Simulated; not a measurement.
# BP (F-43m): modes against uniaxial strain along [110]

Wanted: the shifts of the zone-centre modes of BP (F-43m) with strain.

Method: DFT LDA, scalar-relativistic, plane waves, PAW; PAW set soft_1.

### Step 1. Set-up

Symmetry: F-43m, No. 216, cubic system. Conventional cell: a = 4.538 Å, b = 4.538 Å, c = 4.538 Å, α = 90.00°, β = 90.00°, γ = 90.00°. Nearest to B lie 4 P at 1.97 Å. Nearest to P lie 4 B at 1.97 Å. Farther neighbours are not listed.

As a file:

```cif
data_structure
_symmetry_space_group_name_H-M 'F-43m'
_symmetry_Int_Tables_number 216
_cell_length_a 4.5380
_cell_length_b 4.5380
_cell_length_c 4.5380
_cell_angle_alpha 90.000
_cell_angle_beta 90.000
_cell_angle_gamma 90.000
_cell_volume 93.45
loop_
_atom_site_label
_atom_site_type_symbol
_atom_site_symmetry_multiplicity
_atom_site_Wyckoff_symbol
_atom_site_fract_x
_atom_site_fract_y
_atom_site_fract_z
_atom_site_occupancy
B1 B 4 a 0.00000 0.00000 0.00000 1
P1 P 4 c 0.25000 0.25000 0.25000 1
```

### Step 2. Relaxation

The cell and atoms are relaxed, since residual forces and stress would shift the frequencies.

File input.yaml:

```yaml
crystal:
  lattice:
    - [0.0, 2.269, 2.269]
    - [2.269, 0.0, 2.269]
    - [2.269, 2.269, 0.0]
  atoms:
    - { symbol: B, position: [0.0, 0.0, 0.0] }
    - { symbol: P, position: [0.75, 0.75, 0.75] }
kpoints:
  mp_grid: { grid: [10, 10, 10] }
hamiltonian:
  xc: lda
  pseudopotentials: { kind: paw, paw: { folder: soft_1 }, xc_functional: pbe }
scf:
  occupations: { method: gaussian, width: 0.02 }
output:
  forces: true
  stress: true
  eigenvalues: true
  write_density: true
  write_potential: true
  elf: true
  volumetric_format: npy
relax:
  adjacent_minimum: "off"
  f_tol: 0.005
  max_steps: 80
  cell: { stress_tol: 0.05 }
```

On the command line:

```console
> dft run input.yaml --threads 4 --pin off --max-ram 10240MiB --backend cpu --events-out ev --progress --plain --runs-dir out
```

Numbers of over 12 decimals in the logs are rounded to 6 here.

The program printed:

```text
Engine: dft, aarch64-unknown-linux-gnu
Pseudopotentials: kind: paw
Pseudopotential: B, paw, valence charge 3, recommended cutoff 420 eV (normal), soft_1/B.paw
Pseudopotential: P, paw, valence charge 5, recommended cutoff 420 eV (normal), soft_1/P.paw
Functional definition: SPW92
  exchange = slater_x
  correlation = pw_c
Crystal: 2 atoms, lattice volume = 23.363 Å³
Basis set: ecut = 420 eV, 459 PW (Γ)
Bands: 8, of which v1, the nominal top of the filled ones, is band 4 counted from 1 (3 counted from 0)
Symmetry: 24 space group operations
Space group: F-43m (ITA 216), of the structure as read, at distance tolerance 2.9e-5 Å
k-points: 47 of 1000 (time reversal used)
Non-local potential: B, projectors of the file, l = 0: 2, l = 1: 2, l = 2: 1
Non-local potential: P, projectors of the file, l = 0: 2, l = 1: 2, l = 2: 1
PAW form: soft (Blöchl's): semilocal exchange-correlation on the pseudo side does not see the compensation charge
PAW frozen core: B, regenerated for the run's functional, and the local potential with it (the file was generated under x = pbe(κ = 0.804, μ = 0.219515), c = pbe(β = 0.066725))
PAW frozen core: P, regenerated for the run's functional, and the local potential with it (the file was generated under x = pbe(κ = 0.804, μ = 0.219515), c = pbe(β = 0.066725))
PAW one-centre angular grid: B, 110 points (default); XC on 64 Gauss nodes
PAW one-centre angular grid: P, 110 points (default); XC on 64 Gauss nodes
Initial density: superposition of atomic densities (chi_scale 0.1, normalization cell, long waves kept (reshape's long-wave potential 0.00 eV rms))
Initial wavefunctions: pseudopotential atomic-orbital guess
Functional: x = slater, c = lda
SCF iter   1: F=—  HF=-877.401919 eV  |F-HF|=—  |Δ(HF+E_count)|=         —  Δρ=9.12e-2  dr2=2.19e0  ethr=3.10e-3  ⟨swp⟩=6.3  Hψ=3578  notcnv=0
preconditioner: auto → none  [insulator: Δε(μ)=1.983 eV  Ē_g=12.873 eV  σ=0.020 eV  W_gap=1.00  n_scr=0 (ndim 8)  ℏωp=21.7 eV  f_vac=0.000  D(μ)=0.00/eV (n_scr^D=0)  ε∞_Penn≈3.8]
SCF iter   2: F=—  HF=-876.680554 eV  |F-HF|=—  |Δ(HF+E_count)|=   7.21e-1  Δρ=2.93e-2  dr2=1.56e-1  ethr=3.10e-3  ⟨swp⟩=2.9  Hψ=1155  notcnv=0
SCF iter   3: F=—  HF=-876.630547 eV  |F-HF|=—  |Δ(HF+E_count)|=   5.00e-2  Δρ=1.12e-2  dr2=1.87e-2  ethr=1.95e-3  ⟨swp⟩=3.0  Hψ=752  notcnv=0
SCF iter   4: F=—  HF=-876.625106 eV  |F-HF|=—  |Δ(HF+E_count)|=   5.44e-3  Δρ=1.56e-3  dr2=2.72e-4  ethr=2.34e-4  ⟨swp⟩=3.0  Hψ=753  notcnv=0
SCF iter   5: F=—  HF=-876.625050 eV  |F-HF|=—  |Δ(HF+E_count)|=   5.59e-5  Δρ=6.20e-5  dr2=3.26e-7  ethr=3.40e-6  ⟨swp⟩=2.9  Hψ=608  notcnv=0
SCF iter   6: F=—  HF=-876.625050 eV  |F-HF|=—  |Δ(HF+E_count)|=   3.45e-7  Δρ=1.24e-5  dr2=1.66e-8  ethr=1.25e-9  ⟨swp⟩=11.0  Hψ=2952  notcnv=0
SCF iter   7: F=-876.625050 eV  HF=-876.625050 eV  |F-HF|=6.01e-11  |Δ(HF+E_count)|=   3.02e-9  Δρ=6.44e-7  dr2=1.03e-10  ethr=2.07e-10  ⟨swp⟩=5.7  Hψ=1857  notcnv=0
SCF 1 converged in 7 iterations: F = -876.625050 eV  dr2 = 1.03e-10
  greatest PAW one-centre occupation: 0.761 electrons in one spin orbital (limit 2), on the P atom at site 1 (counted from 0), in its partial waves of l = 0
relax step   1: F+E_penalty+E_count = -876.62505011 eV  Δ(F+E_penalty+E_count) = +0.000e0 eV  max|allowed force component| = 2.776e-16 eV/Å  Δτ_max = 0.0000 Å  P = -5.214 GPa  Ω = 23.363 Å³  (7 SCF iters, dr2 threshold 1.00e-7 eV, accepted)
Crystal: 2 atoms, lattice volume = 22.958 Å³
Initial density: handed on by an earlier stage of this run
Initial wavefunctions: those handed on with the density
iter 1 solved again at ethr=4.09e-5 eV; its pass at ethr=3.10e-3 eV (dr2=3.28e-3 eV) is discarded
SCF iter   1: F=—  HF=-876.636146 eV  |F-HF|=—  |Δ(HF+E_count)|=         —  Δρ=3.26e-3  dr2=3.27e-3  ethr=4.09e-5  ⟨swp⟩=2.0  Hψ=3751  notcnv=0
preconditioner: auto → none  [insulator: Δε(μ)=1.194 eV  Ē_g=12.836 eV  σ=0.020 eV  W_gap=1.00  n_scr=0 (ndim 8)  ℏωp=21.9 eV  f_vac=0.000  D(μ)=0.00/eV (n_scr^D=0)  ε∞_Penn≈3.9]
SCF iter   2: F=—  HF=-876.635015 eV  |F-HF|=—  |Δ(HF+E_count)|=   1.13e-3  Δρ=7.51e-4  dr2=1.54e-4  ethr=4.09e-5  ⟨swp⟩=3.2  Hψ=751  notcnv=0
SCF iter   3: F=—  HF=-876.634955 eV  |F-HF|=—  |Δ(HF+E_count)|=   5.96e-5  Δρ=2.34e-4  dr2=1.44e-5  ethr=1.93e-6  ⟨swp⟩=2.0  Hψ=566  notcnv=0
SCF iter   4: F=—  HF=-876.634950 eV  |F-HF|=—  |Δ(HF+E_count)|=   5.33e-6  Δρ=4.12e-5  dr2=2.08e-7  ethr=1.80e-7  ⟨swp⟩=2.0  Hψ=564  notcnv=0
SCF iter   5: F=-876.634950 eV  HF=-876.634950 eV  |F-HF|=1.56e-11  |Δ(HF+E_count)|=   4.12e-8  Δρ=1.43e-6  dr2=1.90e-10  ethr=2.50e-9  ⟨swp⟩=9.6  Hψ=2631  notcnv=0
SCF 2 converged in 5 iterations: F = -876.634950 eV  dr2 = 1.90e-10
  greatest PAW one-centre occupation: 0.762 electrons in one spin orbital (limit 2), on the P atom at site 1 (counted from 0), in its partial waves of l = 0
relax step   2: F+E_penalty+E_count = -876.63494985 eV  Δ(F+E_penalty+E_count) = -9.900e-3 eV  max|allowed force component| = 7.864e-17 eV/Å  Δτ_max = 0.0000 Å  P = -2.378 GPa  Ω = 22.958 Å³  energy of the carried Pulay correction = +2.401e-4 eV  (5 SCF iters, dr2 threshold 2.00e-7 eV, accepted)
Crystal: 2 atoms, lattice volume = 22.628 Å³
iter 1 solved again at ethr=2.84e-5 eV; its pass at ethr=3.10e-3 eV (dr2=2.27e-3 eV) is discarded
SCF iter   1: F=—  HF=-876.638342 eV  |F-HF|=—  |Δ(HF+E_count)|=         —  Δρ=2.75e-3  dr2=2.27e-3  ethr=2.84e-5  ⟨swp⟩=2.0  Hψ=3729  notcnv=0
preconditioner: auto → none  [insulator: Δε(μ)=1.173 eV  Ē_g=12.945 eV  σ=0.020 eV  W_gap=1.00  n_scr=0 (ndim 8)  ℏωp=22.1 eV  f_vac=0.000  D(μ)=0.00/eV (n_scr^D=0)  ε∞_Penn≈3.9]
SCF iter   2: F=—  HF=-876.637552 eV  |F-HF|=—  |Δ(HF+E_count)|=   7.89e-4  Δρ=6.22e-4  dr2=1.04e-4  ethr=2.84e-5  ⟨swp⟩=2.9  Hψ=734  notcnv=0
SCF iter   3: F=—  HF=-876.637514 eV  |F-HF|=—  |Δ(HF+E_count)|=   3.85e-5  Δρ=1.94e-4  dr2=9.56e-6  ethr=1.30e-6  ⟨swp⟩=2.0  Hψ=566  notcnv=0
SCF iter   4: F=-876.637510 eV  HF=-876.637510 eV  |F-HF|=3.47e-8  |Δ(HF+E_count)|=   3.54e-6  Δρ=3.44e-5  dr2=1.41e-7  ethr=2.50e-9  ⟨swp⟩=8.9  Hψ=2958  notcnv=0
SCF 3 converged in 4 iterations: F = -876.637510 eV  dr2 = 1.41e-7
  greatest PAW one-centre occupation: 0.763 electrons in one spin orbital (limit 2), on the P atom at site 1 (counted from 0), in its partial waves of l = 0
relax step   3: F+E_penalty+E_count = -876.63751043 eV  Δ(F+E_penalty+E_count) = -2.561e-3 eV  max|allowed force component| = 8.789e-17 eV/Å  Δτ_max = 0.0000 Å  P = +0.109 GPa  Ω = 22.628 Å³  energy of the carried Pulay correction = +4.381e-4 eV  (4 SCF iters, dr2 threshold 2.00e-7 eV, accepted)
[...]
relax step   4: F+E_penalty+E_count = -876.63750676 eV  Δ(F+E_penalty+E_count) = +3.672e-6 eV  max|allowed force component| = 6.014e-17 eV/Å  Δτ_max = 0.0000 Å  P = +0.002 GPa  Ω = 22.642 Å³  energy of the carried Pulay correction = +4.298e-4 eV  (3 SCF iters, dr2 threshold 2.95e-8 eV, accepted)
Initial wavefunctions: pseudopotential atomic-orbital guess (no wavefunctions were taken with the density)
iter 1 solved again at ethr=1.74e-6 eV; its pass at ethr=3.10e-3 eV (dr2=1.39e-4 eV) is discarded
SCF iter   1: F=—  HF=-876.637130 eV  |F-HF|=—  |Δ(HF+E_count)|=         —  Δρ=5.27e-5  dr2=8.27e-8  ethr=1.74e-6  ⟨swp⟩=2.4  Hψ=4622  notcnv=0
eigensolver tolerance schedule: the retry pair's looser diagonalisation over-reported the residual by 1683.38 of it (diagonalisation noise at 17.54 of the residual, at the tolerance the schedule requests for it); recorded, not acted on — ethr = c·dr2/N_el stays at c = 1.0e-1
preconditioner: auto → none  [insulator: Δε(μ)=1.150 eV  Ē_g=12.936 eV  σ=0.020 eV  W_gap=1.00  n_scr=0 (ndim 8)  ℏωp=22.1 eV  f_vac=0.000  D(μ)=0.00/eV (n_scr^D=0)  ε∞_Penn≈3.9]
SCF iter   2: F=—  HF=-876.637130 eV  |F-HF|=—  |Δ(HF+E_count)|=   4.77e-7  Δρ=2.62e-5  dr2=1.69e-8  ethr=1.03e-9  ⟨swp⟩=2.7  Hψ=619  notcnv=0
SCF iter   3: F=—  HF=-876.637130 eV  |F-HF|=—  |Δ(HF+E_count)|=   3.41e-8  Δρ=2.39e-6  dr2=2.76e-10  ethr=2.12e-10  ⟨swp⟩=1.9  Hψ=504  notcnv=0
SCF iter   4: F=—  HF=-876.637130 eV  |F-HF|=—  |Δ(HF+E_count)|=  2.68e-10  Δρ=4.68e-7  dr2=3.23e-11  ethr=1.00e-12  ⟨swp⟩=7.6  Hψ=2110  notcnv=0
SCF iter   5: F=-876.637130 eV  HF=-876.637130 eV  |F-HF|=4.55e-13  |Δ(HF+E_count)|=  5.91e-12  Δρ=1.06e-7  dr2=1.08e-12  ethr=1.00e-12  ⟨swp⟩=5.8  Hψ=1373  notcnv=0
SCF 5 converged in 5 iterations: F = -876.637130 eV  dr2 = 1.08e-12
relax step   5: F+E_penalty+E_count = -876.63713030 eV  Δ(F+E_penalty+E_count) = +3.765e-4 eV  max|allowed force component| = 1.342e-16 eV/Å  Δτ_max = 0.0000 Å  P = -0.026 GPa  Ω = 22.642 Å³  stress off target by 2.55e-2 GPa  SCF on the basis re-selected at this cell (its energy is not comparable with the rows above)  (5 SCF iters)
basis re-selected at this cell: Δ(F+E_penalty+E_count) = +3.765e-4 eV, ΔP = -0.027 GPa vs the last step (what re-selecting the basis moved, of the pressure what is left beyond the Pulay correction that the steps carried, after the strain that the cell walked since its last selection, with what the two solves' SCF thresholds leave and, on support functions, any second-order correction that the steps lacked; it is no m [...]
SCF converged after 5 iterations
Free energy (F): -876.637130 eV
Harris-Foulkes:  -876.637130 eV  (|F-HF|=4.55e-13)
Internal energy: -876.637130 eV  (E = F + TS)
E sigma→0 (E₀):  -876.637130 eV
Fermi energy:    10.038577 eV
--- Per-component energies (eV) ---
  E_band       = 23.045359
  E_kinetic    = 122.410790
  E_local      = -61.177032  (includes V_loc(G=0)·N_el)
  E_nonlocal   = 41.765026
  E_hartree    = 16.689528
  E_xc         = -106.570328
  E_vxc        = -102.018176  (∫ρ·V_xc dr)
  E_paw        = -601.427641  (= ΣΔE_a)
  E_vpaw       = -11.314315  (= ΣTr[D̂ρ^β])
  E_aug_tail   = 0.000009  (compensation charges beyond the density's cutoff)
  E_ewald      = -288.490668
  E_core_change = 0.163186  (= ΣΔE_core)
  E_smearing   = -0.000000  (= −TS)
  E_closure    = 0.000000  (closes the sum)
  Σ components = -876.637130   (vs F -876.637130, Δ=0.00e0)
--- Forces (eV/Å), atoms counted from 1 ---
  atom   1  B     -0.00000000    -0.00000000     0.00000000
  atom   2  P      0.00000000     0.00000000     0.00000000
  max |Σ_I F_I| component: 1.20e-16 eV/Å
--- Stress (GPa, compression-positive) ---
       -0.025503       0.000000       0.000000
        0.000000      -0.025503       0.000000
        0.000000       0.000000      -0.025503
  P = ⅓ Tr σ = -0.0255 GPa (-0.255 kbar)
--- Band table (eV; the first three rows and the last of 47) ---
  k-point 0: bands = ["-6.2095", "9.4637", "9.4637", "9.4637", "12.8892", "12.8892", "12.8892", "17.2871"]
  k-point 1: bands = ["-6.0250", "8.1507", "9.1628", "9.1628", "13.3048", "13.3048", "13.3419", "17.7647"]
  k-point 2: bands = ["-5.4780", "5.7737", "8.5939", "8.5939", "13.5914", "14.0282", "14.0282", "18.7873"]
  k-point 46: bands = ["-0.9458", "1.3224", "3.7537", "3.9121", "14.0019", "14.8545", "17.8330", "18.2268"]
--- Relaxed structure (4 steps of the walk, 4 accepted, 1 SCFs on fresh bases) ---
  F+E_penalty+E_count = -876.63713030 eV   max|allowed force component| = 1.342e-16 eV/Å   (the final SCF, on the basis selected at the relaxed cell)
  cell:  # Å, volume = 22.6422 Å³
    - [0, 2.245411, 2.245411]
    - [2.245411, 0, 2.245411]
    - [2.245411, 2.245411, 0]
  atoms:
    - { symbol: B, position: [0, 0, 0] }
    - { symbol: P, position: [0.750000, 0.750000, 0.750000] }
```

The job ended after 1.9 s (4 threads of Arm Neoverse V2, shared host; peak memory 0.27 GiB; 6.4 s of CPU time).

Relaxation path:

```csv
step,energy less that of the first step (eV),largest force component (eV/Å),pressure (GPa),volume (Å³)
1,0.0000,0.0000,-5.21,23.36
2,-0.0099,0.0000,-2.38,22.96
3,-0.0125,0.0000,0.11,22.63
4,-0.0125,0.0000,0.00,22.64
5*,-0.0121,0.0000,-0.03,22.64
```

Relaxation steps marked * repeat the geometry before them on a plane-wave basis chosen anew for their cell, so energy and pressure can jump there.

Forces are held to the 24 operations that the run works with; a distortion that breaks them can't arise in this run.

```csv
"conventional cell, symmetrised",before,after,change
a (Å),4.538,4.491,-1.0 %
b (Å),4.538,4.491,-1.0 %
c (Å),4.538,4.491,-1.0 %
volume (Å³/atom),11.68,11.32,-3.1 %
```

Final coordinates:

```xyz
2
Lattice="0.0000 2.2454 2.2454 2.2454 0.0000 2.2454 2.2454 2.2454 0.0000" Properties=species:S:1:pos:R:3 pbc="T T T"
B     0.0000    0.0000    0.0000
P     3.3681    3.3681    3.3681
```

Numbers from this step:

```
pressure          : -0.02550 GPa
gap on the k-mesh : 1.150 eV
volume per atom   : 11.32 Å³
```

Valence density in the ac plane of a cell with a along [110], b along [-110] and c along [001] of the cube at fractional y = 0.000, with atoms of B and P within 0.2 Å of it. It is the smooth field of the valence electrons, not physical close to the nuclei.

Ten even steps from '_' (0.05 e/Å³) to '@' (0.87 e/Å³), each cell a mean:
```
****==::....--++##****==::....--++##
**==::______..--++**==::______..--++
--::..________..----::..________..--
....____________......____________..
____________________________________
______..::::..__________..::::..____
____::==**++--..______::==**++--..__
__..==**++**++::..__..==**++**++::..
::--**++..--**++::::--**++..--**++::
++**@@%%--++@@%%++++**@@%%--++@@%%++
##@@@@@@##%%@@@@%%##@@@@@@##%%@@@@%%
++%%##++==++**%%##++%%##++==++**%%##
```
Columns run along a (6.4 Å), rows up along c (4.5 Å), edges of the conventional cell, whose origin can differ from the input's. Atoms in or near the plane, at fractional coordinates: B at (0.50, 0.00), B at (0.00, 0.00), P at (0.75, 0.25), P at (0.25, 0.25).

Electrostatic potential energy in the ac plane of a cell with a along [110], b along [-110] and c along [001] of the cube at fractional y = 0.000, with atoms of B and P within 0.2 Å of it. With pseudopotentials it is smooth inside the atoms' cores, unlike the true potential.

Values in eV, 7 rows by 16 columns, each cell a mean:
```
-24  -8   8  11  11  10   1 -20 -24  -8   8  11  11  10   1 -20
  8  10  12  13  13  12  11   9   8  10  12  13  13  12  11   9
 11  12  12  12  12  12  12  12  11  12  12  12  12  12  12  12
 12  11   8   4   3   6  10  12  12  11   8   4   3   6  10  12
 11   7 -12 -34 -36 -24   1  10  11   7 -12 -34 -36 -24   1  10
  3   3 -17 -39 -40 -30  -2   4   3   3 -17 -39 -40 -30  -2   4
-30 -15   2  -4  -6   1  -4 -27 -30 -15   2  -4  -6   1  -4 -27
```
Columns run along a (6.4 Å; values clipped at the 3rd and 97th percentile), rows up along c (4.5 Å), edges of the conventional cell, whose origin can differ from the input's. Atoms in or near the plane, at fractional coordinates: B at (0.50, 0.00), B at (0.00, 0.00), P at (0.75, 0.25), P at (0.25, 0.25).

ELF in the ac plane of a cell with a along [110], b along [-110] and c along [001] of the cube at fractional y = 0.000, with atoms of B and P within 0.2 Å of it. It is the smooth field of the valence electrons, not physical close to the nuclei.

Values, 7 rows by 16 columns, each cell a mean:
```
0.29 0.41 0.41 0.25 0.21 0.35 0.44 0.33 0.29 0.41 0.41 0.25 0.21 0.35 0.44 0.33
0.48 0.34 0.14 0.04 0.03 0.08 0.25 0.44 0.48 0.34 0.14 0.04 0.03 0.08 0.25 0.44
0.11 0.08 0.07 0.09 0.10 0.07 0.07 0.10 0.11 0.08 0.07 0.09 0.10 0.07 0.07 0.10
0.04 0.12 0.33 0.52 0.56 0.42 0.19 0.06 0.04 0.12 0.33 0.52 0.56 0.42 0.19 0.06
0.22 0.43 0.52 0.30 0.26 0.44 0.52 0.29 0.22 0.43 0.52 0.30 0.26 0.44 0.52 0.29
0.60 0.83 0.83 0.33 0.16 0.67 0.87 0.70 0.60 0.83 0.83 0.33 0.16 0.67 0.87 0.70
0.20 0.65 0.86 0.73 0.66 0.83 0.80 0.36 0.20 0.65 0.86 0.73 0.66 0.83 0.80 0.36
```
Columns run along a (6.4 Å), rows up along c (4.5 Å), edges of the conventional cell, whose origin can differ from the input's. Atoms in or near the plane, at fractional coordinates: B at (0.50, 0.00), B at (0.00, 0.00), P at (0.75, 0.25), P at (0.25, 0.25).

In this step the volume went from 11.68 to 11.32 Å³/atom.

### Step 3. Tight relaxation

Phonons need small forces and stress, so the relaxation is finished with tight tolerances on 12×12×12 k points.

File input.yaml:

```yaml
crystal:
  lattice:
    - [0.0, 2.2454114655, 2.2454114655]
    - [2.2454114655, 0.0, 2.2454114655]
    - [2.2454114655, 2.2454114655, 0.0]
  atoms:
    - { symbol: B, position: [0.0, 0.0, 0.0] }
    - { symbol: P, position: [0.75, 0.75, 0.75] }
kpoints:
  mp_grid: { grid: [12, 12, 12] }
hamiltonian:
  xc: lda
  pseudopotentials: { kind: paw, paw: { folder: soft_1 }, xc_functional: pbe }
scf:
  occupations: { method: fixed }
output:
  forces: true
  stress: true
  eigenvalues: true
relax:
  adjacent_minimum: "off"
  f_tol: 0.001
  max_steps: 60
  cell: { stress_tol: 0.01 }
```

The program printed:

```text
[...]
Crystal: 2 atoms, lattice volume = 22.642 Å³
Basis set: ecut = 420 eV, 459 PW (Γ)
Bands: 8, of which v1, the nominal top of the filled ones, is band 4 counted from 1 (3 counted from 0)
Symmetry: 24 space group operations
[...]
k-points: 72 of 1728 (time reversal used)
[...]
P = ⅓ Tr σ = 0.0001 GPa (0.001 kbar)
--- Band table (eV; the first three rows and the last of 72) ---
[...]
--- Relaxed structure (3 steps of the walk, 3 accepted, 1 SCFs on fresh bases) ---
[...]
cell:  # Å, volume = 22.6385 Å³
    - [0, 2.245291, 2.245291]
    - [2.245291, 0, 2.245291]
    - [2.245291, 2.245291, 0]
  atoms:
    - { symbol: B, position: [0, 0, 0] }
    - { symbol: P, position: [0.750000, 0.750000, 0.750000] }
[key lines of the parts left out:]
SCF converged after 5 iterations
Free energy (F): -876.637424 eV
Fermi energy:    9.465797 eV
```

It took 1.8 s on 4 threads; peak memory 0.28 GiB; 6 s of CPU time.

Little changed from the start: no atom moved by 0.005 Å and no cell edge by 0.1 %.

Numbers from this step:

```
pressure          : 6.79e-5 GPa
gap on the k-mesh : 1.144 eV
```

The forces vanish by symmetry and the pressure is 0.000 GPa, within the tolerances set. The cell now holds 11.32 Å³/atom.

(Part 1 of 3 ends here.)

[Logs are printed without paths, hosts, clocks, repeated set-up lines and the standing remarks that a program may print on its own settings, such as how far it seeks lower states.]

[Hosts, paths, dates, database ids (printed as entryN), source tags and the programs' standing remarks are cut or masked in the printed files.]
